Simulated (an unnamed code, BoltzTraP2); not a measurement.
# Strain and the band edges of Cd2SeS

Wanted: volume and shear deformation potentials of Cd2SeS, with elastic constants from the same runs. The cell was relaxed beforehand at this level; its volume lies 8.7 % under that of the starting entry.

Method: DFT PBEsol+D3(BJ), scalar-relativistic, plane waves, PAW, in the unnamed code.

## Step 1: The structure

Symmetry: P3m1, No. 156, trigonal system. The conventional cell has a = 4.165 Å, b = 4.165 Å, c = 6.810 Å, α = 90.00°, β = 90.00°, γ = 120.00°. Nearest to Cd lie 1 S at 2.50 Å and 3 Se at 2.58 Å. Nearest to Cd lie 3 S at 2.52 Å and 1 Se at 2.61 Å. Nearest to Se lie 4 Cd at 2.58 to 2.61 Å. S has 4 Cd at 2.50 to 2.52 Å nearest. Farther neighbours and most contacts between anions are not listed.

## Step 2: Tighter thresholds

The runs that follow take small differences, which need a base closer to rest than an ordinary relaxation gives.

input.yaml

```yaml
crystal:
  lattice:
    - [4.1649993141, 0.0, 0.0]
    - [-2.082499657, 3.6069952127, 0.0]
    - [0.0, 0.0, 6.8095140814]
  atoms:
    - { symbol: Cd, position: [0.0, 0.0, 0.4882339107] }
    - { symbol: Cd, position: [0.3333333333, 0.6666666667, 0.010944109] }
    - { symbol: Se, position: [0.3333333333, 0.6666666667, 0.6274700688] }
    - { symbol: S, position: [0.0, 0.0, 0.1213509115] }
kpoints:
  mp_grid: { grid: [9, 9, 4] }
hamiltonian:
  xc: pbesol
  dispersion: d3bj
scf:
  occupations: { method: fixed }
output:
  forces: true
  stress: true
  eigenvalues: true
  write_density: true
  write_potential: true
  elf: true
  volumetric_format: npy
relax:
  adjacent_minimum: "off"
  f_tol: 0.001
  max_steps: 60
  cell: { stress_tol: 0.01 }
```

The run is started by

```sh
$ dft run input.yaml --threads 2 --pin off --max-ram 5120MiB --backend cpu --events-out ev --progress --plain --runs-dir out
```

Numbers of over 12 decimals in the logs are rounded to 6 here.

What it wrote:

```text
Engine: dft, x86_64-unknown-linux-gnu
Pseudopotentials: kind: paw
Pseudopotential: Cd, paw, valence charge 20, recommended cutoff 420 eV (normal), Cd.paw
Pseudopotential: Se, paw, valence charge 16, recommended cutoff 420 eV (normal), Se.paw
Pseudopotential: S, paw, valence charge 6, recommended cutoff 420 eV (normal), S.paw
Functional definition: PBEsol
  exchange = pbesol_x
[...]
cell:  # Å, volume = 102.3002 Å³
    - [4.164999, -2.8867437496703582e-11, 0.0]
    - [-2.082500, 3.606995, 0.0]
    - [0.0, 0.0, 6.8095140814]
  atoms:
    - { symbol: Cd, position: [0, -2.775557561562891e-17, 0.488234] }
    - { symbol: Cd, position: [0.333333, 0.666667, 0.010944] }
    - { symbol: Se, position: [0.333333, 0.666667, 0.627470] }
    - { symbol: S, position: [0, -2.775557561562891e-17, 0.121351] }
[key lines of the parts left out:]
SCF converged after 6 iterations
Free energy (F): -22680.757959 eV
Fermi energy:    7.702673 eV
P = ⅓ Tr σ = -0.0007 GPa (-0.007 kbar)
```

Wall time 5 s (2 threads of AMD EPYC 9R45, shared host); peak memory 0.51 GiB; 9.8 s of CPU time.

Little changed from the start: no atom moved by 0.005 Å and no cell edge by 0.1 %.

This step gave:

| Item | Value |
| --- | --- |
| free energy | -22680.7580 eV |
| pressure | -7.41e-4 GPa |
| energy per atom | -5670.1895 eV |
| volume per atom | 25.58 Å³ |
| VBM k | 0, 0, 0 |
| CBM k | 0, 0, 0 |
| gap on the ground-state mesh | 0.7253 eV |
| direct gap on the ground-state mesh | 0.7253 eV |

## Step 3: Curvature at the band edges

Central differences along 13 directions give the curvature at each extremum. Two step lengths are used, which the caption names.

input.yaml, the sections that differ from step 2:

```yaml
scf:
  occupations: { method: gaussian, width: 0.01 }
  n_extra_bands: 10
output:
  eigenvalues: true
  eigenstates:
    kpoints:
      - [0.0, 0.0, 0.0]
      - [0.005303042, -0.002651521, 0.0]
      - [0.0, 0.004592569, 0.0]
      - [0.0, 0.0, 0.008670143]
      - [0.003749817, 0.001372528, 0.0]
      - [0.003749817, -0.005122345, 0.0]
      - [0.003749817, -0.001874908, 0.006130717]
      - [0.003749817, -0.001874908, -0.006130717]
      [... 98 more points cut here ...]
checkpoint:
  read: start.run
  write: ck
  compress: false
  write_wavefunctions: false
  write_every: 100000
# crystal, kpoints, hamiltonian: as in step 2
# relax: removed
```

What it wrote:

```text
Warning: checkpoint.read: basis.xc_grid differs: saved 2, current 1 (points along each axis for each point of the dense box; where the key is left out runs that use forces, runs that use the stress, dielectric runs by a finite field, finite-displacement phonons, runs of phonons.displacement_patterns under a GGA or a meta-GGA, phonons by method: dfpt, dielectric runs by the response, runs on support functions, runs on [...]
[...]
--- Band table (eV; the first three rows and the last of 43) ---
  k-point 0: bands = [... 27 lower, 6.6684, 7.4901, 7.7027, 7.7027, 8.4280, 10.0685, 13.6544, 13.6544, ... 6 higher]
  k-point 1: bands = [... 27 lower, 6.7478, 6.7478, 7.6056, 7.6056, 9.4003, 10.1734, 13.4494, 13.7289, ... 6 higher]
  k-point 2: bands = [... 27 lower, 6.8502, 6.8502, 7.4858, 7.4858, 9.9789, 10.3443, 13.2333, 13.7924, ... 6 higher]
  k-point 42: bands = [... 27 lower, 4.7515, 5.1620, 6.2137, 6.5106, 11.5812, 11.5994, 13.1336, 13.4725, ... 6 higher]
[key lines of the parts left out:]
SCF converged after 2 iterations
Free energy (F): -22680.757969 eV
Fermi energy:    8.065365 eV
```

Elapsed: 5.9 s, on 2 threads; peak memory 0.56 GiB.

Numbers from this step:

```
gap                             : 0.7253 eV
least direct gap at the extrema : 0.7253 eV
```

Principal masses from central differences at 0.008 and 0.03 1/Å; none where several bands meet, where no mass tensor could be fitted or where the gap at the point is too small for a parabola. Band extrema:

```csv
band,point,k1,k2,k3,valleys in the zone,degeneracy,E - E_VBM (eV),direct gap there (eV),m1 (m_e),m2 (m_e),m3 (m_e),DOS mass of one valley (m_e),conductivity mass (m_e),non-parabolicity (1/eV)
conduction,Γ,0,0,0,1,1,0.7253,0.7253,0.0866,0.0866,0.0879,0.087,0.087,1.2
valence,Γ,0,0,0,1,2,0,0.7253,-,-,-,-,-,-
```

The refined gap is 0.725 eV, within a few meV of the value on the ground-state mesh.

## Step 4: Strained cell: uniform, +0.5 %

Uniform scaling of the cell gives the volume potentials and the stiffness against it.

The cell differs from the one that the last finished run ended in (a 4.165 → 4.186 Å, b 4.165 → 4.186 Å, c 6.810 → 6.844 Å).

input.yaml

```yaml
crystal:
  lattice:
    - [4.1858243106, 0.0, 0.0]
    - [-2.0929121553, 3.6250301888, 0.0]
    - [0.0, 0.0, 6.8435616518]
  atoms:
    - { symbol: Cd, position: [0.0, 0.0, 0.4882339107] }
    - { symbol: Cd, position: [0.3333333333, 0.6666666667, 0.010944109] }
    - { symbol: Se, position: [0.3333333333, 0.6666666667, 0.6274700688] }
    - { symbol: S, position: [0.0, 0.0, 0.1213509115] }
kpoints:
  mp_grid: { grid: [6, 6, 4] }
hamiltonian:
  xc: pbesol
  dispersion: d3bj
scf:
  occupations: { method: gaussian, width: 0.01 }
  n_extra_bands: 8
output:
  forces: true
  stress: true
  eigenvalues: true
  eigenstates: { kpoints: [[0.0, 0.0, 0.0], [0.0, 0.0, 0.0]] }
  write_potential: true
  volumetric_format: npy
relax:
  adjacent_minimum: "off"
  f_tol: 0.002
  max_steps: 30
```

What it wrote:

```text
[...]
--- Relaxed structure (3 steps of the walk, 3 accepted, 0 SCFs on fresh bases) ---
  F+E_penalty+E_count = -22680.74975257 eV   max|allowed force component| = 7.768e-4 eV/Å
  atoms:
    - { symbol: Cd, position: [0, -2.7742433964748456e-17, 0.488422] }
    - { symbol: Cd, position: [0.333333, 0.666667, 0.010768] }
    - { symbol: Se, position: [0.333333, 0.666667, 0.627242] }
    - { symbol: S, position: [0, -2.7740524355197607e-17, 0.121566] }
[key lines of the parts left out:]
SCF converged after 4 iterations
Free energy (F): -22680.749753 eV
Fermi energy:    7.830429 eV
P = ⅓ Tr σ = -0.8728 GPa (-8.728 kbar)
```

Elapsed: 4.1 s, on 2 threads; peak memory 0.47 GiB; 7.9 s of CPU time.

Hardly anything moved in the relaxation; the energy changed by under 0.2 meV an atom.

From the run's Fermi level; bands 1 to 31 are filled. Levels at the listed points:

```csv
k1,k2,k3,band 29 (eV),band 30 (eV),band 31 (eV),band 32 (eV),band 33 (eV),band 34 (eV)
0,0,0,-0.5556,-0.3475,-0.3475,0.3474,2,5.608
0,0,0,-0.5556,-0.3475,-0.3475,0.3474,2,5.608
```

The pressure is -0.87 GPa.

## Step 5: Strained cell: uniform, -0.5 %

The opposite sign, so that central differences cancel the even orders.

The cell differs from the one that the last finished run ended in (a 4.186 → 4.144 Å, b 4.186 → 4.144 Å, c 6.844 → 6.775 Å).

Changes to input.yaml since step 4:

```diff
@@ -2,5 +2,5 @@
   lattice:
-    - [4.1858243106, 0.0, 0.0]
-    - [-2.0929121553, 3.6250301888, 0.0]
-    - [0.0, 0.0, 6.8435616518]
+    - [4.1441743175, 0.0, 0.0]
+    - [-2.0720871587, 3.5889602367, 0.0]
+    - [0.0, 0.0, 6.775466511]
   atoms:
```

What it wrote:

```text
[...]
Crystal: 4 atoms, lattice volume = 100.773 Å³
Basis set: ecut = 420 eV, 1967 PW (Γ), exchange–correlation on 60×60×96 points (8 copies of the dense FFT grid, shifted against one another)
Bands: 39, of which v1, the nominal top of the filled ones, is band 31 counted from 1 (30 counted from 0)
Symmetry: 6 space group operations
[...]
--- Relaxed structure (3 steps of the walk, 3 accepted, 0 SCFs on fresh bases) ---
  F+E_penalty+E_count = -22680.74948831 eV   max|allowed force component| = 6.544e-4 eV/Å
  atoms:
    - { symbol: Cd, position: [0, -2.7755575615628914e-17, 0.488027] }
    - { symbol: Cd, position: [0.333333, 0.666667, 0.011101] }
    - { symbol: Se, position: [0.333333, 0.666667, 0.627736] }
    - { symbol: S, position: [0, -2.7755575615628914e-17, 0.121135] }
[key lines of the parts left out:]
SCF converged after 4 iterations
Free energy (F): -22680.749488 eV
Fermi energy:    8.308652 eV
P = ⅓ Tr σ = 0.9530 GPa (9.530 kbar)
```

Elapsed: 3.8 s, on 2 threads; peak memory 0.48 GiB; 7.2 s of CPU time.

Hardly anything moved in the relaxation; the energy changed by under 0.2 meV an atom.

From the run's Fermi level; bands 1 to 31 are filled. Levels at the listed points:

```csv
k1,k2,k3,band 29 (eV),band 30 (eV),band 31 (eV),band 32 (eV),band 33 (eV),band 34 (eV)
0,0,0,-0.5958,-0.3762,-0.3762,0.3761,2.004,5.566
0,0,0,-0.5958,-0.3762,-0.3762,0.3761,2.004,5.566
```

The pressure is 0.95 GPa.

## Step 6: Strained cell: along x, +0.5 %

A stretch along x gives the potentials and stresses for that axis.

The cell differs from the one that the last finished run ended in (a 4.144 → 4.186 Å, b 4.144 → 4.170 Å, c 6.775 → 6.810 Å).

Changes to input.yaml since step 5:

```diff
@@ -2,5 +2,5 @@
   lattice:
-    - [4.1441743175, 0.0, 0.0]
-    - [-2.0720871587, 3.5889602367, 0.0]
-    - [0.0, 0.0, 6.775466511]
+    - [4.1858243106, 0.0, 0.0]
+    - [-2.0929121553, 3.6069952127, 0.0]
+    - [0.0, 0.0, 6.8095140814]
   atoms:
```

What it wrote:

```text
[...]
Crystal: 4 atoms, lattice volume = 102.812 Å³
Basis set: ecut = 420 eV, 1985 PW (Γ), exchange–correlation on 60×60×96 points (8 copies of the dense FFT grid, shifted against one another)
Bands: 39, of which v1, the nominal top of the filled ones, is band 31 counted from 1 (30 counted from 0)
Symmetry: 2 space group operations
[...]
--- Relaxed structure (4 steps of the walk, 4 accepted, 0 SCFs on fresh bases) ---
  F+E_penalty+E_count = -22680.75339190 eV   max|allowed force component| = 1.390e-3 eV/Å
  atoms:
    - { symbol: Cd, position: [0.000251474, 0.000502948, 0.488583] }
    - { symbol: Cd, position: [0.333034, 0.666069, 0.011162] }
    - { symbol: Se, position: [0.334382, 0.668765, 0.627136] }
    - { symbol: S, position: [-0.00100148, -0.00200297, 0.121118] }
[key lines of the parts left out:]
SCF converged after 5 iterations
Free energy (F): -22680.753392 eV
Fermi energy:    7.990654 eV
P = ⅓ Tr σ = -0.2925 GPa (-2.925 kbar)
```

Elapsed: 9.7 s, on 2 threads; peak memory 0.53 GiB; 19 s of CPU time.

The steps of the relaxation:

```csv
step,energy less that of the first step (eV),largest force component (eV/Å)
1,0.0000,0.0388
2,-0.0003,0.0121
3,-0.0003,0.0056
4,-0.0003,0.0014
```

Forces are held to the 2 operations that the run works with; a distortion that breaks them can't arise in this run.

The relaxed structure:

```
Cd Se S
1.0
     4.18582    0.00000    0.00000
    -2.09291    3.60700    0.00000
     0.00000    0.00000    6.80951
Cd Se S
2 1 1
Direct
  0.00025 0.00050 0.48858
  0.33303 0.66607 0.01116
  0.33438 0.66876 0.62714
  0.99900 0.99800 0.12112
```

From the run's Fermi level; bands 1 to 31 are filled. Levels at the listed points:

```csv
k1,k2,k3,band 29 (eV),band 30 (eV),band 31 (eV),band 32 (eV),band 33 (eV),band 34 (eV)
0,0,0,-0.5661,-0.3745,-0.3552,0.3552,1.98,5.556
0,0,0,-0.5661,-0.3745,-0.3552,0.3552,1.98,5.556
```

## Step 7: Strained cell: along x, -0.5 %

The opposite sign, so that central differences cancel the even orders.

The cell differs from the one that the last finished run ended in (a 4.186 → 4.144 Å, b 4.170 → 4.160 Å, γ 120.1 → 119.9°).

Changes to input.yaml since step 6:

```diff
@@ -2,4 +2,4 @@
   lattice:
-    - [4.1858243106, 0.0, 0.0]
-    - [-2.0929121553, 3.6069952127, 0.0]
+    - [4.1441743175, 0.0, 0.0]
+    - [-2.0720871587, 3.6069952127, 0.0]
     - [0.0, 0.0, 6.8095140814]
```

What it wrote:

```text
[...]
Crystal: 4 atoms, lattice volume = 101.789 Å³
Basis set: ecut = 420 eV, 1977 PW (Γ), exchange–correlation on 60×60×96 points (8 copies of the dense FFT grid, shifted against one another)
Bands: 39, of which v1, the nominal top of the filled ones, is band 31 counted from 1 (30 counted from 0)
Symmetry: 2 space group operations
[...]
--- Relaxed structure (5 steps of the walk, 5 accepted, 0 SCFs on fresh bases) ---
  F+E_penalty+E_count = -22680.75329083 eV   max|allowed force component| = 3.040e-4 eV/Å
  atoms:
    - { symbol: Cd, position: [-0.000202832, -0.000405663, 0.487889] }
    - { symbol: Cd, position: [0.333581, 0.667161, 0.010657] }
    - { symbol: Se, position: [0.332322, 0.664645, 0.627853] }
    - { symbol: S, position: [0.00096651, 0.00193302, 0.121601] }
[key lines of the parts left out:]
SCF converged after 4 iterations
Free energy (F): -22680.753291 eV
Fermi energy:    8.153643 eV
P = ⅓ Tr σ = 0.3112 GPa (3.112 kbar)
```

Elapsed: 11 s, on 2 threads; peak memory 0.5 GiB.

Step by step:

```csv
step,energy less that of the first step (eV),largest force component (eV/Å)
1,0.0000,0.0407
2,-0.0003,0.0139
3,-0.0003,0.0049
4,-0.0003,0.0022
5,-0.0003,0.0003
```

The run keeps the 2 symmetry operations that it works with, so distortions that break them were not tested.

Final coordinates:

```
Cd Se S
1.0
     4.14417    0.00000    0.00000
    -2.07209    3.60700    0.00000
     0.00000    0.00000    6.80951
Cd Se S
2 1 1
Direct
  0.99980 0.99959 0.48789
  0.33358 0.66716 0.01066
  0.33232 0.66464 0.62785
  0.00097 0.00193 0.12160
```

From the run's Fermi level; bands 1 to 31 are filled. Levels at the listed points:

```csv
k1,k2,k3,band 29 (eV),band 30 (eV),band 31 (eV),band 32 (eV),band 33 (eV),band 34 (eV)
0,0,0,-0.595,-0.3787,-0.3585,0.3585,2.014,5.561
0,0,0,-0.595,-0.3787,-0.3585,0.3585,2.014,5.561
```

First to last step the energy falls by 0.000 eV; the largest move, 0.008 Å, is that of Se3.

[end of part 1 of 2]

[Launcher and loader lines and one remark on files are left out of these logs.]

[Logs are printed without paths, hosts, clocks, repeated set-up lines and the standing remarks that a program may print on its own settings, such as how far it seeks lower states.]

[Hosts, paths, dates, database ids (printed as entryN), source tags and the programs' standing remarks are cut or masked in the printed files.]
